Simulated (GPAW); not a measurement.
# Local fields in the dielectric function of AlP (F-43m), part 2 of 2

Wanted: the dielectric function of AlP (F-43m), with cost.

GPAW 26.7.0; PBE and many-body steps on it, plane waves.

So far. Step 4 (ALDA response): The static value is 8.14. Step 5 (RPA response, local-field cutoff (10×10×10 mesh, 54 …): The static value is 7.51.

### Step 6. RPA response, fewer bands (10×10×10 mesh, 6 bands, screening to 50 eV, broadening 0.2 eV)

Level of this step: linear response, RPA, on PBE, plane waves, PAW (GPAW).

File run.py:

```python
import json
import numpy as np
from gpaw.mpi import world
from gpaw.response.df import DielectricFunction

df = DielectricFunction('full.gpw',
    ecut=50,
    nbands=6,
    eta=0.2,
    frequencies={'type': 'nonlinear', 'domega0': 0.05, 'omega2': 10.0},
    intraband=False,
    txt='df.txt')
res = {'optical': {}, 'eels': []}
for d in 'x':
    y0, y = df.get_dielectric_function(direction=d, xc='RPA', filename=None)
    res['optical'][d] = [y0.real, y0.imag, y.real, y.imag]
res['w'] = df.get_frequencies()
for q_c in []:
    res['eels'].append(df.get_eels_spectrum(q_c=q_c, xc='RPA', filename=None))

if world.rank == 0:
    with open('result.json', 'w') as f:
        json.dump(res, f, default=lambda x: x.tolist())
```

The run is started by

```
> mpirun -n 4 gpaw python run.py
```

Numbers of over 12 decimals in the logs are rounded to 6 here.

The log of the run:

```text
Using integrator: PointIntegrator
NonLinearFrequencyDescriptor(from 0.000 to 18.271 eV, 209 points)
Nonperiodic BCs:  [False False False]
Using integrator: PointIntegrator
NonLinearFrequencyDescriptor(from 0.000 to 18.271 eV, 209 points)
Nonperiodic BCs:  [False False False]

Calculating chi0 body with:
    Ground state adapter containing:
    Number of spins: 1
    Number of kpoints: 1000
    Number of irreducible kpoints: 47
    Number of completely occupied states: 4
    Number of partially occupied states: 4
    Occupied states memory: 0.48828125 M / cpu

[...]
Ground state adapter containing:
    Number of spins: 1
    Number of kpoints: 1000
    Number of irreducible kpoints: 47
    Number of completely occupied states: 4
    Number of partially occupied states: 4
    Occupied states memory: 0.48828125 M / cpu

    Linear response parametrization:
    Number of frequency points: 209
    Planewave cutoff: 50.0
    Number of bands: 6
    Number of planewaves: 27
    Broadening (eta): 0.2
Integrating chi0 head and wings.

Symmetries of q_c:
    Direct symmetries (Uq -> q): 24
    Indirect symmetries (TUq -> q): 24
In total 48 allowed symmetries.

  [... matrices ...]
47 groups of equivalent kpoints. 95.3% reduction.

Integral kind: spectral function wings
```

Wall time 4.1 s (4 MPI ranks of Arm Neoverse V1, shared host); peak memory 0.65 GiB.

This step gave:

* ε at zero frequency: 7.004
* the same without local fields: 7.597

### Step 7. RPA response, scissors (10×10×10 mesh, 54 bands, screening to 50 eV, broadening 0.2 eV)

Edit run.py of step 6 so:

```diff
@@ -7,3 +7,3 @@
     ecut=50,
-    nbands=6,
+    nbands=54,
     eta=0.2,
@@ -11,2 +11,3 @@
     intraband=False,
+    eshift=0.5,
     txt='df.txt')
```

The run is started by

```
> mpirun -n 4 gpaw python run.py
```

The log of the run:

```text
Using integrator: PointIntegrator
NonLinearFrequencyDescriptor(from 0.000 to 71.529 eV, 362 points)
Nonperiodic BCs:  [False False False]
Using integrator: PointIntegrator
NonLinearFrequencyDescriptor(from 0.000 to 71.529 eV, 362 points)
Nonperiodic BCs:  [False False False]

Calculating chi0 body with:
    Ground state adapter containing:
    Number of spins: 1
    Number of kpoints: 1000
    Number of irreducible kpoints: 47
    Number of completely occupied states: 4
    Number of partially occupied states: 4
    Occupied states memory: 0.48828125 M / cpu

[...]
Ground state adapter containing:
    Number of spins: 1
    Number of kpoints: 1000
    Number of irreducible kpoints: 47
    Number of completely occupied states: 4
    Number of partially occupied states: 4
    Occupied states memory: 0.48828125 M / cpu

    Linear response parametrization:
    Number of frequency points: 362
    Planewave cutoff: 50.0
    Number of bands: 54
    Number of planewaves: 27
    Broadening (eta): 0.2
Integrating chi0 head and wings.

Symmetries of q_c:
    Direct symmetries (Uq -> q): 24
    Indirect symmetries (TUq -> q): 24
In total 48 allowed symmetries.

  [... matrices ...]
47 groups of equivalent kpoints. 95.3% reduction.

Integral kind: spectral function wings
```

It took 4.2 s on 4 MPI ranks; peak memory 0.67 GiB; 16 s of CPU time.

Numbers from this step:

```yaml
eps_at_zero_frequency: 7.088
the_same_without_local_fields: 7.990
```

The static value is 7.09.

### Step 8. RPA response, q off the mesh (10×10×10 mesh, 54 bands, screening to 30 eV, broadening 0.2 eV)

Edit run.py of step 7 so:

```diff
@@ -6,3 +6,3 @@
 df = DielectricFunction('full.gpw',
-    ecut=50,
+    ecut=30,
     nbands=54,
@@ -11,3 +11,2 @@
     intraband=False,
-    eshift=0.5,
     txt='df.txt')
@@ -18,3 +17,3 @@
 res['w'] = df.get_frequencies()
-for q_c in []:
+for q_c in [[0.137, 0, 0]]:
     res['eels'].append(df.get_eels_spectrum(q_c=q_c, xc='RPA', filename=None))
```

The run is started by

```
> mpirun -n 4 gpaw python run.py
```

The log of the run:

```text
Using integrator: PointIntegrator
NonLinearFrequencyDescriptor(from 0.000 to 71.529 eV, 362 points)
Nonperiodic BCs:  [False False False]
Using integrator: PointIntegrator
NonLinearFrequencyDescriptor(from 0.000 to 71.529 eV, 362 points)
Nonperiodic BCs:  [False False False]

Calculating chi0 body with:
    Ground state adapter containing:
    Number of spins: 1
    Number of kpoints: 1000
    Number of irreducible kpoints: 47
    Number of completely occupied states: 4
    Number of partially occupied states: 4
    Occupied states memory: 0.48828125 M / cpu

[...]
Number of frequency points: 362
    Planewave cutoff: 30.0
    Number of bands: 54
    Number of planewaves: 15
    Broadening (eta): 0.2
    comm.size: 4
    kncomm.size: 4
    blockcomm.size: 1

    Memory estimate of potentially large arrays:
        chi0_wGG: 1.242828 M / cpu
Integrating chi0 body.

Symmetries of q_c:
    Direct symmetries (Uq -> q): 6
    Indirect symmetries (TUq -> q): 0
In total 6 allowed symmetries.

  [... matrices ...]
220 groups of equivalent kpoints. 78.0% reduction.

Integral kind: spectral function

--- the script ended with ---
ValueError: Requested k-point is not on the grid. Please check that your q-points of interest are commensurate with the k-point grid.
```

The job ended after 14 s (4 MPI ranks; peak memory 0.97 GiB).

The run stopped with an error after 14 s.

The program's words: ValueError: Requested k-point is not on the grid. Please check that your q-points of interest are commensurate with the k-point grid.

The fault put into this input: q off the mesh.

### Step 9. The runs together

Times are wall times on 4 MPI ranks of Arm Neoverse V1, shared host, good to a factor of about two.

| run | ε(0) | without local fields | time |
| --- | --- | --- | --- |
| RPA response | 7.67 | 8.70 | 13 s |
| ALDA response | 8.14 | 8.70 | 5.6 s |
| RPA response, local-field cutoff (10×10×10 mesh, 54 bands, screening to 100 eV, broadening 0.2 eV) | 7.51 | 8.70 | 7.8 s |
| RPA response, fewer bands (10×10×10 mesh, 6 bands, screening to 50 eV, broadening 0.2 eV) | 7.00 | 7.60 | 4.1 s |
| RPA response, scissors (10×10×10 mesh, 54 bands, screening to 50 eV, broadening 0.2 eV) | 7.09 | 7.99 | 4.2 s |

### Step 10. Results

- RPA response: ε(0) 7.67
- ALDA response: ε(0) 8.14
- RPA response, local-field cutoff (10×10×10 mesh, 54 bands, screening to 100 eV, broadening 0.2 eV): ε(0) 7.51
- RPA response, fewer bands (10×10×10 mesh, 6 bands, screening to 50 eV, broadening 0.2 eV): ε(0) 7.00
- RPA response, scissors (10×10×10 mesh, 54 bands, screening to 50 eV, broadening 0.2 eV): ε(0) 7.09

In words: In the optical limit the electronic ε(0) is 7.67, against 8.70 without local fields. ALDA response: ε(0) = 8.14. RPA response, local-field cutoff (10×10×10 mesh, 54 bands, screening to 100 eV, broadening 0.2 eV): ε(0) = 7.51. RPA response, fewer bands (10×10×10 mesh, 6 bands, screening to 50 eV, broadening 0.2 eV): ε(0) = 7.00. RPA response, scissors (10×10×10 mesh, 54 bands, screening to 50 eV, broadening 0.2 eV): ε(0) = 7.09. ε(0) converges slowly with a Γ-centred mesh, and this one is not shown settled. Unless a shift is named, the levels are those of the density functional, and only a kernel with a long-range part can bind an exciton.

[Paths, hosts, dates, memory and timing lines, banners, echoed tables and standing remarks are left out of the program output.]

[Logs are printed without paths, hosts, clocks, repeated set-up lines and the standing remarks that a program may print on its own settings, such as how far it seeks lower states.]

[Runs of the session that timed out or met a known fault of the program may be left out.]

[Hosts, paths, dates, database ids (printed as entryN), source tags and the programs' standing remarks are cut or masked in the printed files.]
